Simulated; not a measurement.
**Cs_i (4-fold void) in CsBr (Pm-3m), charge +1**

Wanted: the geometry of Cs_i (4-fold void) at charge +1 in CsBr (Pm-3m), and the states that it brings. We take a cell of 54 host atoms with 1 Cs put in.

Main program and level: unnamed code; plane-wave PAW DFT, PBEsol and r2SCAN; relaxation and single points of a defect supercell at fixed charge in a uniform background.

Report form: the programs' logs are mostly left out.

## (1) The starting structure

The cell holds 55 atoms: 28 Cs and 27 Br. Cell: a = 12.728 Å, b = 12.728 Å, c = 12.728 Å, α = 90.0°, β = 90.0°, γ = 90.0°. It derives from CsBr (space group Pm-3m). Nearest the centre at fractional (0.667, 0.167, 0.750): Cs55 at 0.00 Å, Cs47 at 2.37 Å, Br42 at 2.37 Å, Br24 at 2.37 Å, Cs41 at 2.37 Å, Cs43 at 3.82 Å, Br40 at 3.82 Å, Cs37 at 3.82 Å. The cell carries charge +1.

Screening for the image-charge correction: ε∞ = 2.98, ε0 = 12.13, from a response run on this crystal (DFPT, PBEsol) at that run's own cell.

The cell's shortest repeat is 12.7 Å.

## (2) Relaxing the atoms, PBEsol

Each atom starts 0.05 Å or so off its site in a random direction: a symmetric start keeps its symmetry, and would miss off-centre moves and Jahn–Teller distortions. Forces are taken at one point at (¼, ¼, ¼). The cell holds 1 electron fewer than the neutral one, with a uniform background that keeps it neutral on the whole.

The input, qp1.relax/input.yaml:

```yaml
crystal:
  lattice:
    - [12.72793179, 0.0, 0.0]
    - [0.0, 12.72793179, 0.0]
    - [0.0, 0.0, 12.72793179]
  atoms:
    - { symbol: Cs, position: [0.0, 0.0, 0.0] }
    - { symbol: Br, position: [0.16666667, 0.16666667, 0.16666667] }
    - { symbol: Cs, position: [0.0, 0.0, 0.33333333] }
    - { symbol: Br, position: [0.16666667, 0.16666667, 0.5] }
    - { symbol: Cs, position: [0.0, 0.0, 0.66666667] }
    - { symbol: Br, position: [0.16666667, 0.16666667, 0.83333333] }
    - { symbol: Cs, position: [0.0, 0.33333333, 0.0] }
    - { symbol: Br, position: [0.16666667, 0.5, 0.16666667] }
    - { symbol: Cs, position: [0.0, 0.33333333, 0.33333333] }
    - { symbol: Br, position: [0.16666667, 0.5, 0.5] }
    - { symbol: Cs, position: [0.0, 0.33333333, 0.66666667] }
    - { symbol: Br, position: [0.16666667, 0.5, 0.83333333] }
    - { symbol: Cs, position: [0.0, 0.66666667, 0.0] }
    - { symbol: Br, position: [0.16666667, 0.83333333, 0.16666667] }
    - { symbol: Cs, position: [0.0, 0.66666667, 0.33333333] }
    - { symbol: Br, position: [0.16666667, 0.83333333, 0.5] }
    - { symbol: Cs, position: [0.0, 0.66666667, 0.66666667] }
    - { symbol: Br, position: [0.16666667, 0.83333333, 0.83333333] }
    - { symbol: Cs, position: [0.33333333, 0.0, 0.0] }
    - { symbol: Br, position: [0.5, 0.16666667, 0.16666667] }
    - { symbol: Cs, position: [0.33333333, 0.0, 0.33333333] }
    - { symbol: Br, position: [0.5, 0.16666667, 0.5] }
    - { symbol: Cs, position: [0.33333333, 0.0, 0.66666667] }
    - { symbol: Br, position: [0.5, 0.16666667, 0.83333333] }
    - { symbol: Cs, position: [0.33333333, 0.33333333, 0.0] }
    - { symbol: Br, position: [0.5, 0.5, 0.16666667] }
    - { symbol: Cs, position: [0.33333333, 0.33333333, 0.33333333] }
    - { symbol: Br, position: [0.5, 0.5, 0.5] }
    - { symbol: Cs, position: [0.33333333, 0.33333333, 0.66666667] }
    - { symbol: Br, position: [0.5, 0.5, 0.83333333] }
    - { symbol: Cs, position: [0.33333333, 0.66666667, 0.0] }
    - { symbol: Br, position: [0.5, 0.83333333, 0.16666667] }
    - { symbol: Cs, position: [0.33333333, 0.66666667, 0.33333333] }
    - { symbol: Br, position: [0.5, 0.83333333, 0.5] }
    - { symbol: Cs, position: [0.33333333, 0.66666667, 0.66666667] }
    - { symbol: Br, position: [0.5, 0.83333333, 0.83333333] }
    - { symbol: Cs, position: [0.66666667, 0.0, 0.0] }
    - { symbol: Br, position: [0.83333333, 0.16666667, 0.16666667] }
    - { symbol: Cs, position: [0.66666667, 0.0, 0.33333333] }
    - { symbol: Br, position: [0.83333333, 0.16666667, 0.5] }
    - { symbol: Cs, position: [0.66666667, 0.0, 0.66666667] }
    - { symbol: Br, position: [0.83333333, 0.16666667, 0.83333333] }
    - { symbol: Cs, position: [0.66666667, 0.33333333, 0.0] }
    - { symbol: Br, position: [0.83333333, 0.5, 0.16666667] }
    - { symbol: Cs, position: [0.66666667, 0.33333333, 0.33333333] }
    - { symbol: Br, position: [0.83333333, 0.5, 0.5] }
    - { symbol: Cs, position: [0.66666667, 0.33333333, 0.66666667] }
    - { symbol: Br, position: [0.83333333, 0.5, 0.83333333] }
    - { symbol: Cs, position: [0.66666667, 0.66666667, 0.0] }
    - { symbol: Br, position: [0.83333333, 0.83333333, 0.16666667] }
    - { symbol: Cs, position: [0.66666667, 0.66666667, 0.33333333] }
    - { symbol: Br, position: [0.83333333, 0.83333333, 0.5] }
    - { symbol: Cs, position: [0.66666667, 0.66666667, 0.66666667] }
    - { symbol: Br, position: [0.83333333, 0.83333333, 0.83333333] }
    - { symbol: Cs, position: [0.666667, 0.166667, 0.75] }
  host:
    repeats: [3, 3, 3]
    atoms:
      - { symbol: Cs, position: [0.0, 0.0, 0.0] }
      - { symbol: Br, position: [0.5, 0.5, 0.5] }
total_charge: 1
basis:
  ecutwfc: 420
  xc_grid: 2
hamiltonian:
  xc: pbesol
  pseudopotentials: { kind: paw, paw: { folder: soft_1 }, xc_functional: pbe }
kpoints:
  mp_grid: { grid: [1, 1, 1], shift: [0.25, 0.25, 0.25] }
scf:
  occupations: { method: fixed }
  max_iter: 100
output:
  forces: true
  charged_corrections:
    epsilon: 2.98
    static_epsilon: 12.13
    defect_position: [0.666667, 0.166667, 0.75]
relax:
  f_tol: 0.02
  max_steps: 80
  random_displacement: { amplitude: 0.05, seed: 4499 }
checkpoint:
  write: "../qp1.relax.run"
  compress: false
  write_wavefunctions: true
  write_every: 100000
```

The run is started by

```console
> dft run input.yaml --threads 4 --pin off --max-ram 15073MiB --backend cpu --events-out ev --progress --plain --runs-dir out
```

The job ended after 4.3 min (4 threads of Arm Neoverse V2, shared host; peak memory 3.1 GiB; 17 min of CPU time).

Step by step:

| step | energy less that of the first step (eV) | largest force component (eV/Å) |
| --- | --- | --- |
| 1 | 0.0000 | 15.8205 |
| 2 | -6.4220 | 7.7524 |
| 3 | -10.9702 | 4.4256 |
| 4 | -13.1545 | 2.1184 |
| 5 | -14.2929 | 1.0131 |
| 6 | -14.6965 | 0.2207 |
| 7 | -14.7443 | 0.0340 |
| 8 | -14.7672 | 0.0540 |
| 9 | -14.7752 | 0.0681 |
| 10 | -14.7834 | 0.0678 |
| 11 | -14.7916 | 0.0662 |
| 12 | -14.8240 | 0.0388 |
| 13 | -14.8378 | 0.0739 |
| 14 | -14.8324 | 0.0845 |
| 15 | -14.8423 | 0.0033 |

Relaxation step 14 was tried and not accepted.

The atoms that moved most (Å, from the sites as typed, ahead of the random displacement, the mean shift of all atoms taken out):

| atom | dx | dy | dz | length |
| --- | --- | --- | --- | --- |
| Cs41 | 0.001 | -1.082 | -1.099 | 1.543 |
| Cs55 | -0.001 | -0.958 | 0.082 | 0.961 |
| Br24 | -0.367 | 0.366 | 0.351 | 0.626 |
| Br42 | 0.367 | 0.365 | 0.348 | 0.624 |
| Br52 | 0.360 | -0.291 | -0.314 | 0.559 |
| Br34 | -0.359 | -0.289 | -0.313 | 0.557 |
| Br36 | 0.154 | 0.255 | -0.196 | 0.356 |
| Br54 | -0.154 | 0.255 | -0.196 | 0.356 |

The largest force component ends at 0.0033 eV/Å, within the tolerance of 0.02 eV/Å. The energy fell by 14.84 eV, counted from the randomly displaced start.

Neighbours of Cs55 at the end:

| atom | distance (Å) |
| --- | --- |
| Br24 | 3.115 |
| Br42 | 3.115 |
| Cs41 | 3.174 |
| Cs37 | 3.572 |
| Cs47 | 3.573 |
| Br22 | 3.696 |
| Br36 | 3.696 |
| Br40 | 3.697 |
| Br54 | 3.697 |

## (3) Levels and charges at this geometry

The relaxed structure is kept and the sampling changed to a 2×2×2 shifted mesh. This run also reports how far each state near the gap is spread.

The sampling is now a 2×2×2 shifted mesh.

The input, qp1.point/input.yaml:

```yaml
crystal:
  checkpoint: "../qp1.relax.run"
  host: checkpoint
total_charge: 1
basis:
  ecutwfc: 420
  xc_grid: 2
hamiltonian:
  xc: pbesol
  pseudopotentials: { kind: paw, paw: { folder: soft_1 }, xc_functional: pbe }
kpoints:
  mp_grid: { grid: [2, 2, 2], shift: [0.5, 0.5, 0.5] }
scf:
  occupations: { method: fermi_dirac, width: 0.01 }
  max_iter: 100
output:
  forces: true
  eigenvalues: true
  charged_corrections:
    epsilon: 2.98
    static_epsilon: 12.13
    defect_position: [0.666667, 0.166667, 0.75]
  eigenstates: { localisation: true }
  populations: true
  band_densities: [{ bands: [v1, v1] }, { bands: [c1, c1] }]
  write_density: true
  write_potential: true
  volumetric_format: npy
checkpoint:
  read: "../qp1.relax.run"
  write: "../qp1.point.run"
  compress: false
  write_wavefunctions: false
  write_every: 100000
```

It took 2.6 min on 4 threads; peak memory 8.9 GiB; 10 min of CPU time.

Under PBEsol at a 2×2×2 shifted mesh the largest force component on this structure is 0.00 eV/Å.

States next to the filling edge at the first k-point, on the run's own zero (eigenstates.tsv). The participation number counts the atoms that a state is spread over, of 55; bands count from 0.

| spin | band | energy (eV) | occupation | participation | largest share on | share |
| --- | --- | --- | --- | --- | --- | --- |
| both | 214 | 3.434 | 2.00 | 15.6 | Br6 | 0.14 |
| both | 215 | 3.436 | 2.00 | 9.5 | Br6 | 0.19 |
| both | 216 | 3.455 | 2.00 | 16.2 | Br16 | 0.12 |
| both | 217 | 3.467 | 2.00 | 13.4 | Br16 | 0.15 |
| both | 218 | 3.546 | 2.00 | 6.2 | Br16 | 0.32 |
| both | 219 | 3.570 | 2.00 | 5.2 | Br6 | 0.35 |
| both | 220 | 8.440 | 0.00 | 51.8 | Br22 | 0.03 |
| both | 221 | 8.518 | 0.00 | 35.4 | Cs55 | 0.07 |
| both | 222 | 8.658 | 0.00 | 46.3 | Cs45 | 0.03 |
| both | 223 | 8.696 | 0.00 | 14.9 | Cs55 | 0.10 |
| both | 224 | 8.718 | 0.00 | 14.9 | Cs55 | 0.16 |

Under PBEsol at the first k-point of a 2×2×2 shifted mesh, the highest filled state is spread over 5 of 55 atoms, and the lowest empty one, 4.87 eV above it, is spread over 52 of 55 atoms.

Valence electrons by atom (Löwdin), nearest atoms first, with the excess over far atoms of the same element, which can also hold differences between inequivalent host sites (the log counts sites from 0):

| atom | distance from the centre (Å) | electrons | excess |
| --- | --- | --- | --- |
| Cs55 | 0.96 | 8.207 | -0.033 |
| Cs47 | 2.66 | 8.225 | -0.016 |
| Br42 | 2.88 | 7.661 | -0.001 |
| Br24 | 2.89 | 7.661 | -0.001 |
| Br40 | 3.55 | 7.654 | -0.008 |
| Br22 | 3.55 | 7.654 | -0.008 |
| Cs41 | 3.86 | 8.207 | -0.033 |
| Cs43 | 4.00 | 8.244 | 0.003 |

Smooth density of the highest filled band in the bc plane at fractional x = 0.667, through the centre, with atoms of Cs within 0.45 Å of it.

Ten even steps from '0' (-0.62 × 1e-3 Å⁻³) to '9' (5.24 × 1e-3 Å⁻³), each cell a mean:
```
111111111124311111111111111111111111
111111121112211111111111111111111111
111111222211111111111111111111111111
112331112211111111111111111111111111
113796211111111111111111111111111111
231059511111111111111111111111111111
365213311111111111111111111111111111
134311111111111111111111111111111111
111111111111111111111111111111111343
211111111111111111111111111111341034
111111111111111111111111111111475211
111111111111111111111111111111146521
111111111111111111111111111111111111
111111111111111111111111111111111111
111111111111111111111111221111111111
111111111111111111111111122111111111
111111111111111111111221111111111111
111111111111111111111122111111111111
111111111111111111111111111111111111
111111111111111111111111111111111111
111111111111111111111111111111111111
111111111111122111111111111111111111
111111111111133211111111111111111111
111111111132012211111111111111111111
```
Columns run along b (12.7 Å), rows up along c (12.7 Å). Atoms in or near the plane, at fractional coordinates: Cs at (0.00, 0.02), Cs at (0.01, 0.32), Cs at (0.92, 0.58), Cs at (0.34, 0.01), Cs at (0.33, 0.34), Cs at (0.36, 0.66), Cs at (0.67, 0.00), Cs at (0.66, 0.33), Cs at (0.65, 0.67), Cs at (0.09, 0.76).

Smooth density of the lowest empty band in the bc plane at fractional x = 0.667, through the centre, with atoms of Cs within 0.45 Å of it.

Ten even steps from '0' (-0.02 × 1e-3 Å⁻³) to '9' (5.05 × 1e-3 Å⁻³), each cell a mean:
```
951268885214541023331045353023442038
112589998531111123321002210123332101
334678999876443333222211112333333322
332234689998765432222333444332222344
113321368998654332222333343322223343
134023247753211222222221112233333443
235442244212452012221123430123444443
322111343039524102220230492034322223
333333432038423112220156761133212432
134443332101222122221011112554232253
134432223332222222222233457874222241
344322223344443322223456789986422211
333322223333332222233445678998765443
112233333210001122333222245789987532
420134432024541023332012311478986312
663124431153053013431033351157774138
023123321045341023442121241145652056
321123321001101234443211110234442113
111222222222223333333332222333332210
222222222333444433333444433322222222
222222233333444433333343332222222222
110133433211112344433321101122222211
352035553112211234432102331013332123
173046764035012024431033144013442142
```
Columns run along b (12.7 Å), rows up along c (12.7 Å). Atoms in or near the plane, at fractional coordinates: Cs at (0.00, 0.02), Cs at (0.01, 0.32), Cs at (0.92, 0.58), Cs at (0.34, 0.01), Cs at (0.33, 0.34), Cs at (0.36, 0.66), Cs at (0.67, 0.00), Cs at (0.66, 0.33), Cs at (0.65, 0.67), Cs at (0.09, 0.76).

Valence density in the bc plane at fractional x = 0.667, through the centre, with atoms of Cs within 0.45 Å of it. It is the smooth field of the valence electrons, not physical close to the nuclei.

Values in units of 1e-1 e/Å³, 13 rows by 16 columns, each cell a mean:
```
7.6 2.4 0.2 0.5 4.9 8.1 6.7 0.9 0.3 3.8 8.1 8.3 2.2 0.2 1.5 6.9
1.2 1.8 0.9 0.3 0.4 0.9 0.6 0.3 0.3 0.5 1.4 1.2 0.4 0.3 0.3 0.6
6.3 7.5 7.5 1.0 0.3 0.7 0.6 0.3 0.3 0.6 1.2 0.7 0.3 0.4 0.4 0.7
7.2 6.4 8.3 1.4 3.3 7.9 7.1 1.4 0.7 6.1 7.8 6.6 0.8 0.4 0.7 1.1
2.2 2.7 1.4 0.6 5.8 5.9 8.7 2.6 1.0 7.9 5.5 8.3 1.3 3.3 7.6 6.6
2.3 0.4 0.4 0.3 1.3 4.5 3.4 0.7 0.4 1.5 3.4 1.7 0.7 6.6 5.2 8.9
0.7 0.3 0.4 0.3 0.3 0.4 0.3 0.3 0.3 0.2 0.3 0.2 0.2 1.7 5.4 4.0
3.7 1.2 0.3 0.5 3.8 6.8 3.4 0.4 0.3 1.9 5.2 3.5 0.6 0.2 0.6 2.7
5.9 6.3 0.5 1.2 9.0 3.5 8.6 0.9 0.6 7.1 4.8 9.1 1.9 0.2 2.0 8.9
8.1 4.2 0.4 0.5 4.1 7.1 3.7 0.4 0.4 3.6 7.8 6.2 1.0 0.2 1.3 7.4
1.1 0.5 0.3 0.3 0.3 0.4 0.3 0.3 0.3 0.3 0.6 0.5 0.3 0.3 0.3 0.8
5.2 1.3 0.3 0.3 1.5 4.0 2.3 0.4 0.3 0.7 2.4 2.0 0.5 0.3 0.9 4.5
6.4 5.1 0.3 0.7 7.4 5.1 8.9 1.5 0.3 4.5 7.5 8.5 2.6 0.3 3.3 8.1
```
Columns run along b (12.7 Å), rows up along c (12.7 Å). Atoms in or near the plane, at fractional coordinates: Cs at (0.00, 0.02), Cs at (0.01, 0.32), Cs at (0.92, 0.58), Cs at (0.34, 0.01), Cs at (0.33, 0.34), Cs at (0.36, 0.66), Cs at (0.67, 0.00), Cs at (0.66, 0.33), Cs at (0.65, 0.67), Cs at (0.09, 0.76).

## (4) Single point, r2SCAN

r2SCAN on the same structure is run to see how far the result rests on the functional, though not on the errors that semilocal functionals share; the sampling changes too, to one point at (¼, ¼, ¼), so differences hold both changes.

The sampling is now one point at (¼, ¼, ¼).

The input, qp1.r2scan/input.yaml:

```yaml
crystal:
  checkpoint: "../qp1.relax.run"
  host: checkpoint
total_charge: 1
basis:
  ecutwfc: 500
  xc_grid: 2
hamiltonian:
  xc: r2scan
  pseudopotentials: { kind: paw, paw: { folder: soft_1 } }
kpoints:
  mp_grid: { grid: [1, 1, 1], shift: [0.25, 0.25, 0.25] }
scf:
  occupations: { method: fermi_dirac, width: 0.01 }
  max_iter: 100
output:
  forces: true
  eigenvalues: true
  charged_corrections:
    epsilon: 2.98
    static_epsilon: 12.13
    defect_position: [0.666667, 0.166667, 0.75]
checkpoint:
  write: "../qp1.r2scan.run"
  compress: false
  write_wavefunctions: false
  write_every: 100000
```

Elapsed: 59 s, on 4 threads; peak memory 4.1 GiB.

Under r2SCAN at one point at (¼, ¼, ¼) the largest force component on this structure is 0.05 eV/Å. Filled and empty levels lie 5.52 eV apart, against 4.87 eV under PBEsol at the same k-points.

## (5) One more run at this charge

The first relaxation is repeated from another random start, with a change in its input.

The input, qp1.try0/input.yaml:

```yaml
crystal:
  lattice:
    - [12.72793179, 0.0, 0.0]
    - [0.0, 12.72793179, 0.0]
    - [0.0, 0.0, 12.72793179]
  atoms:
    - { symbol: Cs, position: [0.0, 0.0, 0.0] }
    - { symbol: Br, position: [0.16666667, 0.16666667, 0.16666667] }
[... 2 atom lines left out ...]
    - { symbol: Cs, position: [0.0, 0.0, 0.66666667] }
[... 5 atom lines left out ...]
    - { symbol: Cs, position: [0.0, 0.33333333, 0.66666667] }
[... 10 atom lines left out ...]
    - { symbol: Br, position: [0.5, 0.16666667, 0.5] }
[... 1 atom line left out ...]
    - { symbol: Br, position: [0.5, 0.16666667, 0.83333333] }
[... 12 atom lines left out ...]
    - { symbol: Cs, position: [0.66666667, 0.0, 0.0] }
[... 2 atom lines left out ...]
    - { symbol: Br, position: [0.83333333, 0.16666667, 0.5] }
    - { symbol: Cs, position: [0.66666667, 0.0, 0.66666667] }
    - { symbol: Br, position: [0.83333333, 0.16666667, 0.83333333] }
    - { symbol: Cs, position: [0.66666667, 0.33333333, 0.0] }
[... 3 atom lines left out ...]
    - { symbol: Cs, position: [0.66666667, 0.33333333, 0.66666667] }
    - { symbol: Br, position: [0.83333333, 0.5, 0.83333333] }
[... 6 atom lines left out ...]
    - { symbol: Cs, position: [0.666667, 0.166667, 0.75] }
  host:
    repeats: [3, 3, 3]
    atoms:
      - { symbol: Cs, position: [0.0, 0.0, 0.0] }
      - { symbol: Br, position: [0.5, 0.5, 0.5] }
total_charge: 1
basis:
  ecutwfc: 420
  xc_grid: 2
hamiltonian:
  xc: pbesol
  pseudopotentials: { kind: paw, paw: { folder: soft_1 }, xc_functional: pbe }
kpoints:
  mp_grid: { grid: [1, 1, 1], shift: [0.25, 0.25, 0.25] }
scf:
  occupations: { method: fixed }
  max_iter: 100
output:
  forces: true
  charged_corrections:
    epsilon: 2.98
    static_epsilon: 12.13
    defect_position: [0.666667, 0.166667, 0.75]
relax:
  f_tol: 0.02
  max_steps: 40
  random_displacement: { amplitude: 0.05, seed: 4597 }
  constraints:
    - { sites: [0, 1, 2, 3, 4, 5, 6, 7, 8, 9, 10, 11, 12, 13, 14, 15, 16, 17, 18, 19, 20, 22, 24, 25, 26, 27, 28, 29, 30, 31, 32, 33, 34, 35, 37, 38, 43, 44, 45, 47, 48, 49, 50, 51, 52, 53], fix: xyz }
```

It took 4.3 min on 4 threads; peak memory 2.9 GiB; 16 min of CPU time.

The run converged with other settings, drawn as a test and not checked for convergence; the results below rest on the first set.

What was changed: neighbours alone relax (within 4.5 A).

Its energy stands 0.716 eV above that of the sound run.

## (6) Outcome

| Quantity | Value |
| --- | --- |
| charge | +1 |
| total moment | none, the run has no spin polarisation |
| energy gained in the first finished relaxation of this state as set up | 14.84 eV, from the start as set up |
| largest displacement from the places given at the start (PBEsol) | 1.54 Å |
| neighbours of Cs55 (PBEsol) | Br 3.12, Br 3.12, Cs 3.17, Cs 3.57, Cs 3.57, Br 3.70, Br 3.70, Br 3.70, Br 3.70 Å |
| highest filled state at the first k-point | spread over 5 of 55 atoms |
| lowest empty state at the first k-point | 4.87 eV above it, spread over 52 of 55 atoms |

**Reading.** At charge +1 the cell relaxes by 14.84 eV from its start (a figure that depends in part on that start) in its first finished relaxation; after the last one (PBEsol) atoms stand up to 1.54 Å from the places given at the start; at the first k-point the highest filled state is spread over 5 of 55 atoms and the lowest empty one lies 4.87 eV above it. The energy fell by 14.842 eV from the randomly displaced start; against the sites as typed, Cs41 ends farthest off, by 1.54 Å, once the mean shift is taken out. Cs55 ends 0.96 Å from where it was put, so the defect's name tells the start alone. Limits: PBEsol makes the gap too small and tends to spread out bound carriers; spin–orbit coupling, which can matter with heavy atoms, is left out.

[Logs are printed without paths, hosts, clocks, repeated set-up lines and the standing remarks that a program may print on its own settings, such as how far it seeks lower states.]

[Hosts, paths, dates, database ids (printed as entryN), source tags and the programs' standing remarks are cut or masked in the printed files.]

[A defect's name tells the site on which it was built; relaxed atoms can leave that site.]

[For some hosts the program warned that the k-mesh of the response run may be too coarse for force constants and the static dielectric constant; such warnings are not shown here.]
